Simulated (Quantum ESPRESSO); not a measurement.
# Angle-resolved view of the (001) face of NaBi (slab Na3Bi2), part 3 of 3

How far below the vacuum do the levels of the (001) face of NaBi (slab Na3Bi2) lie, and where along the normal do they sit? Spin–orbit coupling is left out of the bands unless a step names it.

Quantum ESPRESSO 7.5; DFT, LDA, plane waves, JTH PAW datasets, scalar-relativistic.

So far. Step 8 (Projected DOS and spectra): At the Fermi level the DOS is 2.88 states/eV a cell, and on the broadened curves Bi 6p holds 55 % of the total there.

**9. Bands by layer**

The bands are solved at chosen points on the fixed potential, and their plane-wave coefficients give each state's share by layer.

File bands.in:

```
&control
  calculation = 'bands'
  prefix = 'pes'
  outdir = './tmp'
  pseudo_dir = './pp'
  verbosity = 'high'
/
&system
  ibrav = 0
  nat = 5
  ntyp = 2
  ecutwfc = 45.0
  ecutrho = 360.0
  occupations = 'smearing'
  nbnd = 38
  smearing = 'fd'
  degauss = 0.00367
/
&electrons
  conv_thr = 3e-08
  mixing_beta = 0.3
  electron_maxstep = 120
  mixing_mode = 'local-TF'
  diago_full_acc = .true.
/
ATOMIC_SPECIES
Na 22.9898 Na.LDA_PW-JTH.UPF
Bi 208.9804 Bi.LDA_PW-JTH.UPF
CELL_PARAMETERS angstrom
 3.405203480 0.000000000 0.000000000
 0.000000000 3.405203480 0.000000000
 0.000000000 0.000000000 25.734277040
ATOMIC_POSITIONS crystal
Na 0.500000000 0.500000000 0.673840870
Bi 1.000000000 1.000000000 0.590668690
Na 0.500000000 0.500000000 0.500000000
Bi 1.000000000 1.000000000 0.409331310
Na 0.500000000 0.500000000 0.326159130
K_POINTS crystal
48
 0.50000000 0.50000000 0.00000000 1
 0.47500000 0.47500000 0.00000000 1
 0.45000000 0.45000000 0.00000000 1
 0.42500000 0.42500000 0.00000000 1
 0.40000000 0.40000000 0.00000000 1
 0.37500000 0.37500000 0.00000000 1
 ! [... 40 more points ...]
 0.50000000 0.42857143 0.00000000 1
 0.50000000 0.46428571 0.00000000 1
```

The run is started by

```sh
$ OMP_NUM_THREADS=1 mpirun -n 4 pw.x -nk 4 -in bands.in > bands.out
```

The job ended after 79 s (4 MPI ranks of Intel Xeon Platinum 8488C (Sapphire Rapids), shared host; 5.3 min of CPU time).

A(k,E), total over k along the path and E. Zero: Fermi level.

Ten even steps from '0' (0.01 eV⁻¹) to '9' (6.47 eV⁻¹), each cell a mean:
```
232210012238985322112334332233
210120001256342210112334321012
000012000252232000023333310000
000002211420002000122221200000
110000225300001112210000200011
111000136210001322100000021111
111100142222222320000000032111
001111431122222210000001123100
000225410000100020011111123100
000265200000000021111111101200
123642110000000013111110000221
665200111100000112210000000156
211000011111111112300000002322
000000001110001110120000132000
000000000011111000022223210000
000000000000000000002221000000
000000000000000000000000000000
000000000000000000000000000000
000000000000000000000000000000
000000000000000000000000000000
000000000000000000000000000000
000000000000000000000000000000
```
Columns: k along the path (Å⁻¹) from 0 to 3.15; rows upwards: E (eV) from -7.7 to 2.86.

A(k,E), top over k along the path and E. Zero: Fermi level.

Ten even steps from '_' (0.00 eV⁻¹) to '@' (2.09 eV⁻¹), each cell a mean:
```
----::--..____....::::##@@##++--::::....--====++====--------
::..__::--..____..::++**--==::::..____..::--==**==--..__..::
________::--..____::**::::--::________--==========..________
__________::::....++::______--______::--::::::::::__________
....________::--**==________::....::--..________::..____....
__....______..==##--..______::==--::..____________::......__
........____::++--::::::::::::==::..______________--::......
____....::..++==..::::::::::::--..____________..::::--..____
______..::**++..______......__..::____....::........--..____
______::##**--..________________::................__..--____
..::==##++::..::..______________..--..........________::--..
%%%%**::..__........__________..::--::..______________::**%%
::::..________........::::::......::--____________..--==::::
________________......________....__::::______..::--::______
____________________..........________----::------..________
________________________________________::--::..____________
____________________________________________________________
____________________________________________________________
____________________________________________________________
____________________________________________________________
____________________________________________________________
____________________________________________________________
```
Columns: k along the path (Å⁻¹) from 0 to 3.15; rows upwards: E (eV) from -7.7 to 2.86.

A(k,E), middle over k along the path and E. Zero: Fermi level.

Ten even steps from '0' (0.00 eV⁻¹) to '9' (1.11 eV⁻¹), each cell a mean:
```
442200011117974222412334223554
320110000256342210232224232123
000011000262232000033224520000
100001101530003000123333300001
431000125400001101100000210134
223100036200001211000000132322
542310253111111310000000144245
124332541111112210000112345421
001447510000000020023332256100
001398410000000022232234421300
124765331000000015245442100231
886311422210001234531000000268
221000143223333225510000012422
000000014421112441220001232100
000000000245554200033233310000
000000000001110000002321000000
000000000000000000000000000000
000000000000000000000000000000
000000000000000000000000000000
000000000000000000000000000000
000000000000000000000000000000
000000000000000000000000000000
```
Columns: k along the path (Å⁻¹) from 0 to 3.15; rows upwards: E (eV) from -7.7 to 2.86.

Peaks of A(k,E) at the labelled points: for each region the eleven nearest the zero at most, each over 6 % of that point's highest, and the highest may be left out; weight and spread sum the levels within three half widths or 0.3 eV, so near peaks share levels. Peaks of the spectral function, the first 40 of 54 rows:

```
point  weight on  E (eV)  A (1/eV)  weight near the peak  rms spread of levels (eV)
    M      total    -2.7     5.738                     4                      0.067
    M      total   -0.18     1.732                     1                          0
    M      total    0.72     1.744                     1                          0
    M      total    2.36     2.159                     2                      0.171
    M      total    2.66     2.218                     2                      0.171
    M        top    -2.7     2.282                 1.592                      0.067
    M        top   -0.18      0.46                 0.258                          0
    M        top    0.72     0.562                 0.323                          0
    M        top    2.36     0.757                 0.742                       0.17
    M        top    2.66     0.844                 0.742                       0.17
    M     middle   -2.72     1.177                 0.816                      0.067
    M     middle   -0.18     0.811                 0.483                          0
    M     middle    0.72      0.62                 0.353                          0
    M     middle    2.34     0.645                 0.517                      0.166
    M     middle    2.64     0.533                 0.517                      0.166
    Γ      total   -4.16     1.679                     1                          0
    Γ      total   -3.22     1.691                     1                          0
    Γ      total    -0.9     1.787                     1                          0
    Γ      total   -0.26     1.802                     1                          0
    Γ      total     1.8     2.085                     1                          0
    Γ      total    2.74     8.124                     6                       0.11
    Γ        top   -4.16      0.45                 0.262                          0
    Γ        top   -3.22      0.61                 0.365                          0
    Γ        top    -0.9     0.743                 0.418                          0
    Γ        top   -0.26     0.769                 0.432                          0
    Γ        top     1.8      0.64                 0.302                          0
    Γ        top    2.74     2.652                 1.928                      0.103
    Γ     middle   -4.16     0.777                 0.475                          0
    Γ     middle   -3.22     0.468                 0.271                          0
    Γ     middle    -0.9      0.28                 0.158                          0
    Γ     middle   -0.26     0.227                  0.12                          0
    Γ     middle     1.8     0.332                 0.163                          0
    Γ     middle    2.74     1.395                 0.958                      0.076
    X      total   -4.38     2.474                     2                      0.109
    X      total   -2.06     1.712                     1                          0
    X      total   -1.18     1.715                     1                          0
    X      total    1.26      1.99                     2                      0.251
    X      total    1.78       2.5                     3                      0.327
    X      total       2     2.508                     3                      0.349
    X      total     2.6     2.384                     3                      0.357
```

States with weight above 0.08 nearest the zero at M of the zone, within the window kept, -4.5 to 2.9 eV (levels that the program groups as degenerate share a row):

```
E (eV)  weight, total  weight, top  weight, middle
 -2.77           2.00         0.78            0.45
 -2.64           2.00         0.82            0.37
 -0.18           1.00         0.26            0.48
  0.72           1.00         0.32            0.35
  2.33           1.00         0.34            0.32
  2.67           1.00         0.40            0.20
```

States with weight above 0.08 nearest the zero at Γ of the zone, within the window kept, -4.5 to 2.9 eV (levels that the program groups as degenerate share a row):

```
E (eV)  weight, total  weight, top  weight, middle
 -4.17           1.00         0.26            0.47
 -3.21           1.00         0.36            0.27
 -0.90           1.00         0.42            0.16
 -0.25           1.00         0.43            0.12
  1.79           1.00         0.30            0.16
  2.48           1.00         0.26            0.04
  2.69           2.00         0.78            0.44
  2.78           1.00         0.09            0.09
  2.80           2.00         0.81            0.38
```

States with weight above 0.08 nearest the zero at X of the zone, within the window kept, -4.5 to 2.9 eV (levels that the program groups as degenerate share a row):

```
E (eV)  weight, total  weight, top  weight, middle
 -4.50           1.00         0.38            0.24
 -4.28           1.00         0.41            0.18
 -2.06           1.00         0.26            0.48
 -1.18           1.00         0.34            0.33
  1.24           1.00         0.33            0.33
  1.74           1.00         0.46            0.07
  2.03           1.00         0.42            0.16
  2.58           1.00         0.45            0.09
  2.89           1.00         0.33            0.33
```

**10. Outcome**

* work function: 2.89 eV

What this shows: The Fermi level of the (001) face of NaBi (slab Na3Bi2) lies 2.89 eV below the vacuum. No level with weight over 0.3 between −3.0 and 2.9 eV at the labelled points has over 36 % of its weight in the top region and under 6 % in the middle, the test used here for a surface state; levels near these limits can still be surface states of a thicker slab. At 21.2 eV the valence spectrum has its highest listed peaks within 10.8 eV at 0.2 eV (Bi 6p), 0.7 eV (Bi 6p), 1.5 eV (Bi 6p) and 2.8 eV (Bi 6p). At 1486.7 eV the valence spectrum has its highest listed peaks within 13 eV at 0.2 eV (Bi 6p), 0.7 eV (Bi 6p), 1.5 eV (Bi 6p), 2.8 eV (Bi 6p) and 10.6 eV (Bi 6s), and the deeper Bi 5d line at 22.5 eV is higher still (without the spin–orbit splitting that a measurement shows). The shell named is the one with most of the intensity, cross sections included, not always the one with most states there. The structure comes from a computed Materials Project entry, not from a measurement. Semilocal functionals put filled localised shells such as Bi 5d too near the top of the filled states. Small or evenly spaced maxima in the DOS and spectra can be ripples of the k-mesh or the slab's few quantum-well levels. Spin–orbit coupling is left out, which matters for the heavy atoms here. The slab's own atoms span 8.9 Å, so bulk bands appear as a few quantum-well levels, and states of the two faces can mix.

[Logs are printed without paths, hosts, clocks, repeated set-up lines and the standing remarks that a program may print on its own settings, such as how far it seeks lower states.]

[Hosts, paths, dates, database ids (printed as entryN), source tags and the programs' standing remarks are cut or masked in the printed files.]

[Maps of the electrostatic potential energy from the unnamed code leave out the sawtooth potential of an applied field or a dipole correction, so their vacuum need not be flat; work functions include it.]
